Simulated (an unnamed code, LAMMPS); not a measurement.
**Elastic response of glassy 45P2O5-55ZnO (mol %) (85 atoms)**

Aim: relax glassy 45P2O5-55ZnO (mol %) (85 atoms), then change its volume and shape to read moduli from the stress.

Calculated with the unnamed code; Kohn-Sham DFT, PBEsol, PAW (set soft_1), plane waves.

**1. Set-up**

The cell holds 85 atoms: 18 P, 11 Zn and 56 O. Its edges and angles: a = 10.556 Å, b = 10.556 Å, c = 10.556 Å, α = 90.0°, β = 90.0°, γ = 90.0°. 85 atoms (18 P, 11 Zn, 56 O) placed at random at 3.06 g/cm³, melted at 4000 K for 10 ps at fixed volume with the Morse and Coulomb pair potential with partial charges (Pedone, Malavasi, Menziani, Cormack and Segre, J. Phys. Chem. B 110, 11780 (2006)). Quenched from 4000 K to 300 K at 500 K/ps and fixed volume, held 10 ps at zero pressure, then minimised at fixed cell.

What the set-up can't give: The quench rate of 500 K/ps is many orders above laboratory rates, so the cell is likely richer in defects and strain than a real sample. The starting topology of bonds comes from the classical model, and needn't be the one that DFT or experiment would give. Only the Γ point is sampled.

**2. Single point at the start**

The forces at the start show how far the geometry lies from a minimum of this functional.

input.yaml

```yaml
crystal:
  lattice:
    - [10.5564, 0.0, 0.0]
    - [0.0, 10.5564, 0.0]
    - [0.0, 0.0, 10.5564]
  atoms:
    - { symbol: P, position: [0.7373, 0.03783, 0.86867] }
    - { symbol: P, position: [0.70147, 0.87884, 0.34573] }
    - { symbol: P, position: [0.17997, 0.09679, 0.94094] }
    - { symbol: P, position: [0.65117, 0.24603, 0.2473] }
    - { symbol: P, position: [0.38736, 0.14636, 0.33458] }
    - { symbol: P, position: [0.17792, 0.43806, 0.80492] }
    - { symbol: P, position: [0.20759, 0.7269, 0.85433] }
    - { symbol: P, position: [0.74955, 0.62803, 0.91562] }
    - { symbol: P, position: [0.86576, 0.95554, 0.11313] }
    - { symbol: P, position: [0.33581, 0.88231, 0.22993] }
    - { symbol: P, position: [0.81993, 0.95101, 0.60136] }
    - { symbol: P, position: [0.03846, 0.18173, 0.1771] }
    - { symbol: P, position: [0.36219, 0.09352, 0.60947] }
    - { symbol: P, position: [0.95344, 0.45822, 0.51591] }
    - { symbol: P, position: [0.41517, 0.67164, 0.40626] }
    - { symbol: P, position: [0.54046, 0.3109, 0.69269] }
    - { symbol: P, position: [0.33765, 0.41653, 0.04502] }
    - { symbol: P, position: [0.09015, 0.76879, 0.11762] }
    - { symbol: Zn, position: [0.07489, 0.47445, 0.23355] }
    - { symbol: Zn, position: [0.43526, 0.93768, 0.86386] }
    - { symbol: Zn, position: [0.52025, 0.66787, 0.1089] }
    - { symbol: Zn, position: [0.05178, 0.17084, 0.64696] }
    - { symbol: Zn, position: [0.8755, 0.33921, 0.88543] }
    - { symbol: Zn, position: [0.80434, 0.22461, 0.5159] }
    - { symbol: Zn, position: [0.23987, 0.4085, 0.4726] }
    - { symbol: Zn, position: [0.53328, 0.62837, 0.68135] }
    - { symbol: Zn, position: [0.5197, 0.18838, 0.98387] }
    - { symbol: Zn, position: [0.9631, 0.70625, 0.71721] }
    - { symbol: Zn, position: [0.69918, 0.55314, 0.32975] }
    - { symbol: O, position: [0.80488, 0.16348, 0.86498] }
    - { symbol: O, position: [0.98941, 0.31395, 0.17886] }
    - { symbol: O, position: [0.65094, 0.3881, 0.25081] }
    - { symbol: O, position: [0.96875, 0.8523, 0.11487] }
    - { symbol: O, position: [0.13789, 0.16706, 0.06658] }
    - { symbol: O, position: [0.88654, 0.82858, 0.61111] }
    - { symbol: O, position: [0.7309, 0.74018, 0.3485] }
    - { symbol: O, position: [0.31933, 0.57197, 0.43916] }
    - { symbol: O, position: [0.89868, 0.06878, 0.58353] }
    - { symbol: O, position: [0.20529, 0.58363, 0.81524] }
    - { symbol: O, position: [0.40704, 0.29816, 0.08313] }
    - { symbol: O, position: [0.56839, 0.91539, 0.31704] }
    - { symbol: O, position: [0.69288, 0.6803, 0.0381] }
    - { symbol: O, position: [0.43121, 0.21839, 0.64946] }
    - { symbol: O, position: [0.2094, 0.39279, 0.67385] }
    - { symbol: O, position: [0.22147, 0.10521, 0.60968] }
    - { symbol: O, position: [0.34384, 0.02838, 0.25417] }
    - { symbol: O, position: [0.8748, 0.69332, 0.88398] }
    - { symbol: O, position: [0.51323, 0.44603, 0.65705] }
    - { symbol: O, position: [0.39956, 0.08423, 0.46769] }
    - { symbol: O, position: [0.5471, 0.29388, 0.83391] }
    - { symbol: O, position: [0.80163, 0.96522, 0.98262] }
    - { symbol: O, position: [0.23034, 0.44709, 0.13424] }
    - { symbol: O, position: [0.5209, 0.19174, 0.29721] }
    - { symbol: O, position: [0.73885, 0.93777, 0.47756] }
    - { symbol: O, position: [0.12167, 0.7893, 0.76151] }
    - { symbol: O, position: [0.77358, 0.48672, 0.92093] }
    - { symbol: O, position: [0.34988, 0.79272, 0.34618] }
    - { symbol: O, position: [0.04594, 0.41193, 0.8516] }
    - { symbol: O, position: [0.05581, 0.65422, 0.19353] }
    - { symbol: O, position: [0.08727, 0.12682, 0.29671] }
    - { symbol: O, position: [0.93525, 0.08261, 0.13298] }
    - { symbol: O, position: [0.59767, 0.03242, 0.89763] }
    - { symbol: O, position: [0.94828, 0.32536, 0.57599] }
    - { symbol: O, position: [0.66379, 0.18662, 0.11748] }
    - { symbol: O, position: [0.10738, 0.15586, 0.83402] }
    - { symbol: O, position: [0.74867, 0.1963, 0.34136] }
    - { symbol: O, position: [0.41718, 0.83536, 0.12316] }
    - { symbol: O, position: [0.6556, 0.25909, 0.62317] }
    - { symbol: O, position: [0.33961, 0.77819, 0.85591] }
    - { symbol: O, position: [0.06192, 0.45352, 0.42032] }
    - { symbol: O, position: [0.42026, 0.53211, 0.03073] }
    - { symbol: O, position: [0.27163, 0.39122, 0.91159] }
    - { symbol: O, position: [0.13429, 0.9644, 0.96604] }
    - { symbol: O, position: [0.49958, 0.62622, 0.29832] }
    - { symbol: O, position: [0.3222, 0.09021, 0.92539] }
    - { symbol: O, position: [0.65746, 0.65984, 0.80872] }
    - { symbol: O, position: [0.8278, 0.47958, 0.44924] }
    - { symbol: O, position: [0.197, 0.84551, 0.1872] }
    - { symbol: O, position: [0.75602, 0.97614, 0.73441] }
    - { symbol: O, position: [0.78286, 0.93086, 0.23061] }
    - { symbol: O, position: [0.14917, 0.72309, 0.99131] }
    - { symbol: O, position: [0.97602, 0.55497, 0.61813] }
    - { symbol: O, position: [0.31139, 0.26346, 0.36259] }
    - { symbol: O, position: [0.49079, 0.70672, 0.52211] }
    - { symbol: O, position: [0.4179, 0.98882, 0.68571] }
kpoints:
  mp_grid: { grid: [1, 1, 1] }
hamiltonian:
  xc: pbesol
  pseudopotentials: { kind: paw, paw: { folder: soft_1 }, xc_functional: pbe }
scf:
  occupations: { method: fixed }
output:
  forces: true
```

The run is started by

```sh
> dft run input.yaml --threads 4 --pin off --max-ram 8192MiB --backend cpu --events-out ev --progress --plain --runs-dir out
```

Numbers of over 12 decimals in the logs are rounded to 6 here.

Output:

```text
Engine: dft, aarch64-unknown-linux-gnu
Pseudopotentials: kind: paw
Pseudopotential: P, paw, valence charge 5, recommended cutoff 420 eV (normal), soft_1/P.paw
Pseudopotential: Zn, paw, valence charge 12, recommended cutoff 420 eV (normal), soft_1/Zn.paw
Pseudopotential: O, paw, valence charge 6, recommended cutoff 420 eV (normal), soft_1/O.paw
Functional definition: PBEsol
  exchange = pbesol_x
  correlation = pbesol_c
Crystal: 85 atoms, lattice volume = 1176.380 Å³
Basis set: ecut = 420 eV, 22983 PW (Γ), exchange–correlation on 144×144×144 points (8 copies of the dense FFT grid, shifted against one another)
Bands: 364, of which v1, the nominal top of the filled ones, is band 279 counted from 1 (278 counted from 0)
Symmetry: 1 space group operations
Space group: P1 (ITA 1), of the structure as read, at distance tolerance 1.1e-4 Å
k-points: 1
Non-local potential: P, projectors of the file, l = 0: 2, l = 1: 2, l = 2: 1
Non-local potential: Zn, projectors of the file, l = 0: 2, l = 1: 2, l = 2: 3, l = 3: 1
Non-local potential: O, projectors of the file, l = 0: 2, l = 1: 2, l = 2: 1
PAW form: soft (Blöchl's): semilocal exchange-correlation on the pseudo side does not see the compensation charge
PAW frozen core: P, regenerated for the run's functional, and the local potential with it (the file was generated under x = pbe(κ = 0.804, μ = 0.219515), c = pbe(β = 0.066725))
PAW frozen core: Zn, regenerated for the run's functional, and the local potential with it (the file was generated under x = pbe(κ = 0.804, μ = 0.219515), c = pbe(β = 0.066725))
PAW frozen core: O, regenerated for the run's functional, and the local potential with it (the file was generated under x = pbe(κ = 0.804, μ = 0.219515), c = pbe(β = 0.066725))
PAW one-centre angular grid: P, 110 points (default); XC on 64 Gauss nodes
PAW one-centre angular grid: Zn, 590 points (default); XC on 64 Gauss nodes
PAW one-centre angular grid: O, 110 points (default); XC on 64 Gauss nodes
Initial density: superposition of atomic densities (chi_scale 0.1, normalization cell, long waves 28 % of neutral atoms (reshape's long-wave potential 1.28 eV rms, cloud 1.88 Å wide))
Initial wavefunctions: pseudopotential atomic-orbital guess
Functional: x = pbesol(κ = 0.804, μ = 0.123457), c = pbesol(β = 0.046)
SCF iter   1: F=—  HF=-80884.011635 eV  |F-HF|=—  |Δ(HF+E_count)|=         —  Δρ=1.20e-1  dr2=1.53e2  ethr=3.10e-3  ⟨swp⟩=5.0  Hψ=1313  notcnv=0  defer=78
preconditioner: auto → Resta (q_TF=auto, 2.409 Å⁻¹)  ε∞=3.3  [insulator: Δε(μ)=1.834 eV  Ē_g=16.912 eV  n_scr=256 (ndim 8)  ℏωp=25.6 eV  f_vac=0.130  ε∞_Penn≈3.3]
SCF iter   2: F=—  HF=-80839.716895 eV  |F-HF|=—  |Δ(HF+E_count)|=    4.43e1  Δρ=3.78e-2  dr2=1.59e1  ethr=3.10e-3  ⟨swp⟩=4.0  Hψ=673  notcnv=0  defer=81
SCF iter   3: F=—  HF=-80834.507991 eV  |F-HF|=—  |Δ(HF+E_count)|=    5.21e0  Δρ=1.91e-2  dr2=4.36e0  ethr=2.86e-3  ⟨swp⟩=4.0  Hψ=594  notcnv=0  defer=82
SCF iter   4: F=—  HF=-80833.741207 eV  |F-HF|=—  |Δ(HF+E_count)|=   7.67e-1  Δρ=1.07e-2  dr2=8.38e-1  ethr=7.80e-4  ⟨swp⟩=6.0  Hψ=613  notcnv=0  defer=83
SCF iter   5: F=—  HF=-80833.641974 eV  |F-HF|=—  |Δ(HF+E_count)|=   9.92e-2  Δρ=2.99e-3  dr2=1.01e-1  ethr=1.50e-4  ⟨swp⟩=4.0  Hψ=717  notcnv=0  defer=82
SCF iter   6: F=—  HF=-80833.665811 eV  |F-HF|=—  |Δ(HF+E_count)|=   2.38e-2  Δρ=1.55e-3  dr2=2.29e-2  ethr=1.81e-5  ⟨swp⟩=4.0  Hψ=572  notcnv=0  defer=83
SCF iter   7: F=—  HF=-80833.665075 eV  |F-HF|=—  |Δ(HF+E_count)|=   7.36e-4  Δρ=6.04e-4  dr2=3.66e-3  ethr=4.11e-6  ⟨swp⟩=3.0  Hψ=673  notcnv=0  defer=83
SCF iter   8: F=—  HF=-80833.667861 eV  |F-HF|=—  |Δ(HF+E_count)|=   2.79e-3  Δρ=2.73e-4  dr2=7.76e-4  ethr=6.56e-7  ⟨swp⟩=3.0  Hψ=544  notcnv=0  defer=83
SCF iter   9: F=—  HF=-80833.668231 eV  |F-HF|=—  |Δ(HF+E_count)|=   3.71e-4  Δρ=1.72e-4  dr2=2.24e-4  ethr=1.39e-7  ⟨swp⟩=3.0  Hψ=722  notcnv=0  defer=83
SCF iter  10: F=—  HF=-80833.668237 eV  |F-HF|=—  |Δ(HF+E_count)|=   5.90e-6  Δρ=4.34e-5  dr2=2.32e-5  ethr=4.01e-8  ⟨swp⟩=2.0  Hψ=495  notcnv=0  defer=83
SCF iter  11: F=—  HF=-80833.670028 eV  |F-HF|=—  |Δ(HF+E_count)|=   1.79e-3  Δρ=2.98e-5  dr2=9.23e-6  ethr=4.17e-9  ⟨swp⟩=3.0  Hψ=672  notcnv=0  defer=81
SCF iter  12: F=—  HF=-80833.670031 eV  |F-HF|=—  |Δ(HF+E_count)|=   2.98e-6  Δρ=1.04e-5  dr2=1.33e-6  ethr=1.65e-9  ⟨swp⟩=3.0  Hψ=562  notcnv=0  defer=81
SCF iter  13: F=—  HF=-80833.670032 eV  |F-HF|=—  |Δ(HF+E_count)|=   2.97e-7  Δρ=5.42e-6  dr2=2.77e-7  ethr=2.38e-10  ⟨swp⟩=3.0  Hψ=675  notcnv=0  defer=81
SCF iter  14: F=-80833.670032 eV  HF=-80833.670032 eV  |F-HF|=3.00e-9  |Δ(HF+E_count)|=   3.96e-8  Δρ=2.71e-6  dr2=6.39e-8  ethr=1.79e-11  ⟨swp⟩=5.0  Hψ=1280  notcnv=0
SCF 1 converged in 14 iterations: F = -80833.670032 eV  dr2 = 6.39e-8
  greatest PAW one-centre occupation: 0.992 electrons in one spin orbital (limit 2), on the Zn atom at site 28 (counted from 0), in its partial waves of l = 2
SCF converged after 14 iterations
Free energy (F): -80833.670032 eV
Harris-Foulkes:  -80833.670032 eV  (|F-HF|=3.00e-9)
Internal energy: -80833.670032 eV  (E = F + TS)
E sigma→0 (E₀):  -80833.670032 eV
Fermi energy:    3.864391 eV
--- Per-component energies (eV) ---
  E_band       = -2410.243597
  E_kinetic    = 12519.299634
  E_local      = -56948.917320  (includes V_loc(G=0)·N_el)
  E_nonlocal   = 12597.706575
  E_hartree    = 21724.972934
  E_xc         = -6115.867536
  E_vxc        = -6745.185633  (∫ρ·V_xc dr)
  E_paw        = -39100.058375  (= ΣΔE_a)
  E_vpaw       = -7283.108833  (= ΣTr[D̂ρ^β])
  E_aug_tail   = 0.041719  (compensation charges beyond the density's cutoff)
  E_ewald      = -25522.424432
  E_core_change = 11.576768  (= ΣΔE_core)
  E_smearing   = -0.000000  (= −TS)
  E_closure    = 0.000000  (closes the sum)
  Σ components = -80833.670032   (vs F -80833.670032, Δ=0.00e0)
--- Forces (eV/Å), atoms counted from 1 ---
  atom   1  P      0.45910960     3.40597366    -0.99446883
  atom   2  P     -4.13262953    -2.66156263    -0.18614235
  atom   3  P     -1.73722249    -3.23032431    -0.39529402
  atom   4  P      2.30509076     0.71397968    -0.00951499
  atom   5  P      0.42572852     3.31079425     2.70942027
  atom   6  P     -0.47473808    -1.07569276     0.92729842
  atom   7  P     -0.22719953     1.05546378    -1.77383565
  atom   8  P      0.52854888    -0.37531533    -1.20336443
  atom   9  P      1.53426573     2.38592803     1.19068917
  atom  10  P      1.38416580    -2.83198217    -1.68013202
  atom  11  P      2.40749773    -1.46124695    -0.16476247
  atom  12  P      3.01283803    -0.21552558     1.88642585
  atom  13  P     -0.66419679     0.91277929     1.83727110
  atom  14  P     -1.61746858     1.95962603     0.87297779
[...]
atom  84  O      0.50896849     0.74604653     1.20617990
  atom  85  O      0.50803832    -0.91600256    -0.19465615
  max |Σ_I F_I| component: 7.99e-5 eV/Å
```

It took 13 s on 4 threads of Arm Neoverse V2, shared host; peak memory 1.3 GiB.

The r.m.s. force at the start is 1.2 eV/Å.

(Continued in part 2 of 4.)

[Logs are printed without paths, hosts, clocks, repeated set-up lines and the standing remarks that a program may print on its own settings, such as how far it seeks lower states.]

[Hosts, paths, dates, database ids (printed as entryN), source tags and the programs' standing remarks are cut or masked in the printed files.]
